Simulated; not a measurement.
# Ag2S (P2_1/c): the gap up the ladder of methods, part 2 of 2

Aim: the gap of Ag2S (P2_1/c) at several levels of theory on one structure, with the time that each takes.

Density functionals, hybrids and G0W0, plane waves, PAW. Known limits of the many-body steps: finite bands, screening cutoff and k mesh; no spin-orbit coupling in G0W0; d shells not analysed.

So far. Step 5 (PBE0 on the 4×2×2 mesh): Over mesh and listed points the gap is 1.933 eV, from k = (-0.100, 0.000, 0.000) to k = Γ. The least direct gap found is 1.950 eV, at k = Γ. On the 4×2×2 mesh alone the same run gives 1.950 eV, so that mesh misses an edge of PBE0: 1.950 − 1.933 = +0.017 eV. PBE0 against HSE06: 1.933 − 1.279 = +0.654 eV, with the same mesh, files and cutoff, and both edges at the same k points.

In doubt: masses and optical values from hybrid runs of this build are listed as unsure (steps 7, 8), which bears on the screening that GW takes from such a start; one-shot GW on d or f shells is unsure (steps 6, 7, 8), so the values of those runs are not to be relied on.

## 7. G0W0@HSE06, 4×2×2 mesh, 1045 empty bands, screening to 160 eV

This step: G0W0 on HSE06, plane waves, PAW.

input.yaml

```yaml
crystal:
  lattice:
    - [4.231, 0.0, 0.0]
    - [0.0, 6.93, 0.0]
    - [-2.9302236439, 0.0, 7.7552644279]
  atoms:
    - { symbol: Ag, position: [0.4562, 0.9831, 0.6925] }
    - { symbol: Ag, position: [0.5438, 0.4831, 0.8075] }
    - { symbol: Ag, position: [0.5438, 0.0169, 0.3075] }
    - { symbol: Ag, position: [0.4562, 0.5169, 0.1925] }
    - { symbol: Ag, position: [0.8535, 0.6787, 0.5638] }
    - { symbol: Ag, position: [0.1465, 0.1787, 0.9362] }
    - { symbol: Ag, position: [0.1465, 0.3213, 0.4362] }
    - { symbol: Ag, position: [0.8535, 0.8213, 0.0638] }
    - { symbol: S, position: [0.2388, 0.762, 0.8694] }
    - { symbol: S, position: [0.7612, 0.262, 0.6306] }
    - { symbol: S, position: [0.7612, 0.238, 0.1306] }
    - { symbol: S, position: [0.2388, 0.738, 0.3694] }
kpoints:
  mp_grid: { grid: [4, 2, 2] }
hamiltonian:
  xc: hse06
scf:
  occupations: { method: fixed }
gw:
  n_empty_bands: 1045
  ecut_chi: 160.0
  qp_bands: [v4, c4]
  qp_kpoints: band_edges
  screening: { model: contour_deformation }
```

The run is started by

```bash
> dft run input.yaml --threads 3 --pin off --max-ram 92160MiB --backend cuda --events-out ev --progress --plain --runs-dir out --devices 1 --max-vram 13GiB
```

Numbers of over 12 decimals in the logs are rounded to 6 here.

The log of the run:

```text
GPUs: using 1 of 1 available (devices: 1).
[...]
GPU FFT provider: cuFFT
GPU libraries: cuBLAS 13.8.2, cuFFT 12.4.0, cuSOLVER 12.3.4
Crystal: 12 atoms, lattice volume = 227.391 Å³
Basis set: ecut = 420 eV, 4439 PW (Γ)
Bands: 106, of which v1, the nominal top of the filled ones, is band 88 counted from 1 (87 counted from 0)
Symmetry: 4 space group operations
[...]
k-points: 12 of 16
[...]
0    91     14.8367    -9.3688    -3.8577   -13.1266  0.8003    14.7366    14.7368  root
     0    92     15.4178    -8.9657    -3.8874   -12.7454  0.7952    15.3103    15.3100  root
[...]
11    89     14.7602    -9.7048    -3.9710   -13.5877  0.7960    14.6723    14.6721  root
    11    90     14.7602    -9.7048    -3.9710   -13.5877  0.7960    14.6723    14.6721  root
    11    91     15.3530   -10.1070    -3.9247   -13.9543  0.7928    15.2757    15.2755  root
    11    92     15.3530   -10.1070    -3.9247   -13.9543  0.7928    15.2757    15.2755  root
[key lines of the parts left out:]
Free energy (F): -64361.762063 eV
Fermi energy:    11.348755 eV
```

The job ended after 5.1 min (1 × NVIDIA H100 80GB HBM3 (shared by 6 runs) with 3 threads of AMD EPYC 7R13 (Zen 3), shared host; peak memory 4.7 GiB).

This step gave:

- bands summed: 1133
- RPA ε∞ on this mesh (eigenvalues): 8.007, 8.930, 9.860
- plane waves in the screening matrix: 1043
- G0W0 gap over the corrected points: 1.399 eV
- k of the valence top: 0, 0, 0
- k of the conduction bottom: 0, 0, 0
- starting gap on the mesh: 1.296 eV
- Z at the valence top: 0.7702
- Z at the conduction bottom: 0.7889
- least direct G0W0 gap over the corrected points: 1.399 eV

Over 11 of 12 irreducible mesh points the G0W0 gap is 1.399 eV, direct, at k = Γ. The HSE06 gap of this run on the mesh is 1.296 eV. The two states that bound the G0W0 gap lie that far apart at the start, so the correction of the gap is 1.399 − 1.296 = +0.103 eV. G0W0@HSE06 against G0W0@LDA with 1133 bands: 1.399 − 0.978 = +0.421 eV, with the same mesh, files and cutoffs, and both edges at the same k points.

## 8. G0W0@PBE0, 4×2×2 mesh, 1045 empty bands, screening to 160 eV

This step: G0W0 on PBE0, plane waves, PAW.

input.yaml, as its differences from that of step 7:

```diff
@@ -21,3 +21,3 @@
 hamiltonian:
-  xc: hse06
+  xc: pbe0
 scf:
```

The log of the run:

```text
GPUs: using 1 of 1 available (devices: 1).
[...]
GPU FFT provider: cuFFT
GPU libraries: cuBLAS 13.8.2, cuFFT 12.4.0, cuSOLVER 12.3.4
Crystal: 12 atoms, lattice volume = 227.391 Å³
Basis set: ecut = 420 eV, 4439 PW (Γ)
Bands: 106, of which v1, the nominal top of the filled ones, is band 88 counted from 1 (87 counted from 0)
Symmetry: 4 space group operations
[...]
k-points: 12 of 16
[...]
0    91     15.1693    -9.3294    -3.7701   -12.7626  0.8150    14.8336    14.8323  root
     0    92     15.7513    -8.9317    -3.7975   -12.3854  0.8116    15.4087    15.4075  root
[...]
11    89     15.1004    -9.6541    -3.8869   -13.2083  0.8132    14.7689    14.7677  root
    11    90     15.1004    -9.6541    -3.8869   -13.2083  0.8132    14.7689    14.7677  root
    11    91     15.6941   -10.0555    -3.8324   -13.5696  0.8102    15.3770    15.3758  root
    11    92     15.6941   -10.0555    -3.8324   -13.5696  0.8102    15.3770    15.3758  root
[key lines of the parts left out:]
Free energy (F): -64357.668896 eV
Fermi energy:    10.987874 eV
```

Wall time 6.4 min (1 × NVIDIA H100 80GB HBM3 (shared by 6 runs) with 3 threads); peak memory 4.7 GiB.

This step gave:

```yaml
bands_summed: 1133
rpa_eps_infinity_on_this_mesh_eigenvalues: 6.867, 7.541, 7.995
plane_waves_in_the_screening_matrix: 1043
g0w0_gap_over_the_corrected_points: 1.558 eV
k_of_the_valence_top: 0, 0, 0
k_of_the_conduction_bottom: 0, 0, 0
starting_gap_on_the_mesh: 1.950 eV
z_at_the_valence_top: 0.7878
z_at_the_conduction_bottom: 0.8065
least_direct_g0w0_gap_over_the_corrected_points: 1.558 eV
```

Over 11 of 12 irreducible mesh points the G0W0 gap is 1.558 eV, direct, at k = Γ. The PBE0 gap of this run on the mesh is 1.950 eV. The two states that bound the G0W0 gap lie that far apart at the start, so the correction of the gap is 1.558 − 1.950 = −0.392 eV. G0W0@PBE0 against G0W0@HSE06 with 1133 bands: 1.558 − 1.399 = +0.159 eV, with the same mesh, files and cutoffs, and both edges at the same k points. The program's warnings for this run: coarse exchange mesh.

## 9. All levels together

Each gap is the least one over the points named; times are wall times on shared hosts, not benchmarks. A G0W0 time includes the run's own self-consistent start. Runs with listed points see these and the mesh alone, so an edge that moves elsewhere is missed. Rows marked * are further runs, not shown as steps, whose inputs differ from the G0W0 step on the same start in the columns given; solver thresholds can differ too.

```
     level   mesh       files, cutoff  bands summed, screening                            points  gap (eV)             valence top  conduction bottom  least direct gap (eV)     time
       LDA  6×4×4  soft_2 PAW, 420 eV                        -                     mesh and path     0.573  (-0.100, 0.000, 0.000)                  Γ                  0.603     20 s
   LDA+SOC  6×4×4  soft_2 PAW, 420 eV                        -            mesh and listed points     0.571  (-0.100, 0.000, 0.000)                  Γ                  0.593     23 s
     HSE06  4×2×2  soft_2 PAW, 420 eV                        -            mesh and listed points     1.279  (-0.100, 0.000, 0.000)                  Γ                  1.296     46 s
      PBE0  4×2×2  soft_2 PAW, 420 eV                        -            mesh and listed points     1.933  (-0.100, 0.000, 0.000)                  Γ                  1.950     48 s
 G0W0@LDA*  4×2×2  soft_2 PAW, 420 eV               259, 48 eV    all 12 irreducible mesh points     0.957                       Γ                  Γ                  0.957     18 s
 G0W0@LDA*  4×2×2  soft_2 PAW, 420 eV               573, 96 eV    all 12 irreducible mesh points     0.974                       Γ                  Γ                  0.974     27 s
  G0W0@LDA  4×2×2  soft_2 PAW, 420 eV             1133, 160 eV    all 12 irreducible mesh points     0.978                       Γ                  Γ                  0.978  2.6 min
G0W0@HSE06  4×2×2  soft_2 PAW, 420 eV             1133, 160 eV  11 of 12 irreducible mesh points     1.399                       Γ                  Γ                  1.399  5.1 min
 G0W0@PBE0  4×2×2  soft_2 PAW, 420 eV             1133, 160 eV  11 of 12 irreducible mesh points     1.558                       Γ                  Γ                  1.558  6.4 min
```

## 10. Results

- LDA, over mesh and path: 0.573 eV
- LDA+SOC, over mesh and listed points: 0.571 eV
- HSE06, over mesh and listed points: 1.279 eV
- PBE0, over mesh and listed points: 1.933 eV
- G0W0@LDA (1133 bands, 4×2×2), over all 12 irreducible mesh points: 0.978 eV
- G0W0@HSE06, over 11 of 12 irreducible mesh points: 1.399 eV
- G0W0@PBE0, over 11 of 12 irreducible mesh points: 1.558 eV
- known limits: finite bands, screening cutoff and k mesh; no spin-orbit coupling in G0W0; d shells not analysed

What this shows: The rows run from 0.571 eV (LDA+SOC) to 1.933 eV (PBE0). They differ in mesh, bands and screening cutoff of G0W0 and the points over which the gap was sought as well as in level, so only pairs that share these are like for like. LDA+SOC against LDA: 0.571 − 0.573 = −0.002 eV, with the same mesh, set of files (read in its fully relativistic form for the spin-orbit run) and cutoff, and both edges at the same k points. The spin-orbit run sees mesh and listed points alone, so its gap is an upper bound: the coupling can move an edge off these points, and the change over the zone, its sign included where it is small, is not known. PBE0 against HSE06: 1.933 − 1.279 = +0.654 eV, with the same mesh, files and cutoff, and both edges at the same k points. G0W0@HSE06 against G0W0@LDA with 1133 bands: 1.399 − 0.978 = +0.421 eV, with the same mesh, files and cutoffs, and both edges at the same k points. G0W0@PBE0 against G0W0@HSE06 with 1133 bands: 1.558 − 1.399 = +0.159 eV, with the same mesh, files and cutoffs, and both edges at the same k points. G0W0@LDA (1133 bands, 4×2×2) moves the gap of its own start on the mesh by 0.978 − 0.599 = +0.379 eV, between the same two levels. Over mesh and path, LDA puts the valence top at k = (-0.100, 0.000, 0.000), where no G0W0 correction was computed. The G0W0 gap over the whole zone is therefore not known from this run; at its settings it can only be equal to or under the 0.978 eV found, and no correction is carried over from another point. For the start itself the gap is 0.573 eV over mesh and path and 0.599 eV on the mesh of the G0W0 run, in runs that differ in mesh (6×4×4 and 4×2×2). G0W0@HSE06 moves the gap of its own start on the mesh by 1.399 − 1.296 = +0.103 eV, between the same two levels. Over mesh and listed points, HSE06 puts the valence top at k = (-0.100, 0.000, 0.000), where no G0W0 correction was computed. The G0W0 gap over the whole zone is therefore not known from this run; at its settings it can only be equal to or under the 1.399 eV found, and no correction is carried over from another point. For the start itself the gap is 1.279 eV over mesh and listed points and 1.296 eV on the mesh of the G0W0 run. G0W0@PBE0 moves the gap of its own start on the mesh by 1.558 − 1.950 = −0.392 eV, between the same two levels. Over mesh and listed points, PBE0 puts the valence top at k = (-0.100, 0.000, 0.000), where no G0W0 correction was computed. The G0W0 gap over the whole zone is therefore not known from this run; at its settings it can only be equal to or under the 1.558 eV found, and no correction is carried over from another point. For the start itself the gap is 1.933 eV over mesh and listed points and 1.950 eV on the mesh of the G0W0 run. What spin-orbit coupling does to the G0W0 levels was not computed, so no sum with the G0W0 gap is formed. For G0W0@LDA: from 259 bands and 48 eV to 1133 bands and 160 eV the gap moves by 0.978 − 0.957 = +0.021 eV (rung by rung 0.957, 0.974, 0.978 eV); bands and screening cutoff rise together, so their parts are not told apart. A line in one over the bands through the two highest rungs gives 0.978 + (0.978 − 0.974) × 573 / (1133 − 573) = 0.982 eV, and through the pair below 0.974 + (0.974 − 0.957) × 259 / (573 − 259) = 0.988 eV. The two agree within 0.03 eV and the same two states bound the gap in each rung, so 0.982 eV is taken as an estimate of the limit on this mesh. The other G0W0 rows are shown at one basis each (1133 bands), so their distance from the limit is not known here. For G0W0@PBE0: the program's warnings for this run: coarse exchange mesh. The G0W0 runs are scalar-relativistic. One-shot GW is known to converge slowly in bands for compounds with shallow d shells. The cell holds Ag; the filling of the d shell and its place against the gap were not analysed here. No pair of G0W0 runs that differ in the mesh alone is shown (4×2×2 is a supercell whose nearest images lie 14 Å apart), so the error from the mesh is not known here. G0W0@LDA runs of this series with other atomic data on the same mesh, not shown as steps, give 0.980 eV (hard PAW, 510 eV, 1636 bands, screening to 208 eV); where bands and cutoffs differ too, the part of the files is not isolated.

[Paths, hosts, dates, memory and timing lines, banners, echoed tables and standing remarks are left out of the program output.]

[Logs are printed without paths, hosts, clocks, repeated set-up lines and the standing remarks that a program may print on its own settings, such as how far it seeks lower states.]

[Runs of the session that timed out or met a known fault of the program may be left out.]

[Cells called generated may have been cut or substituted from an entry of the Crystallography Open Database or the Materials Project.]

[Hosts, paths, dates, database ids (printed as entryN), source tags and the programs' standing remarks are cut or masked in the printed files.]

[Where an RPA ε∞ is given, it is that of the G0W0 mesh and is not shown converged in it. Names of k-points follow the symmetry that the program found, which can be lower than the space group named. Band edges on a path are those of the sampled points; other points can move an edge, and change direct to indirect where valleys lie close.]

[Hybrid gaps are those of their k-mesh and are not shown converged in it.]
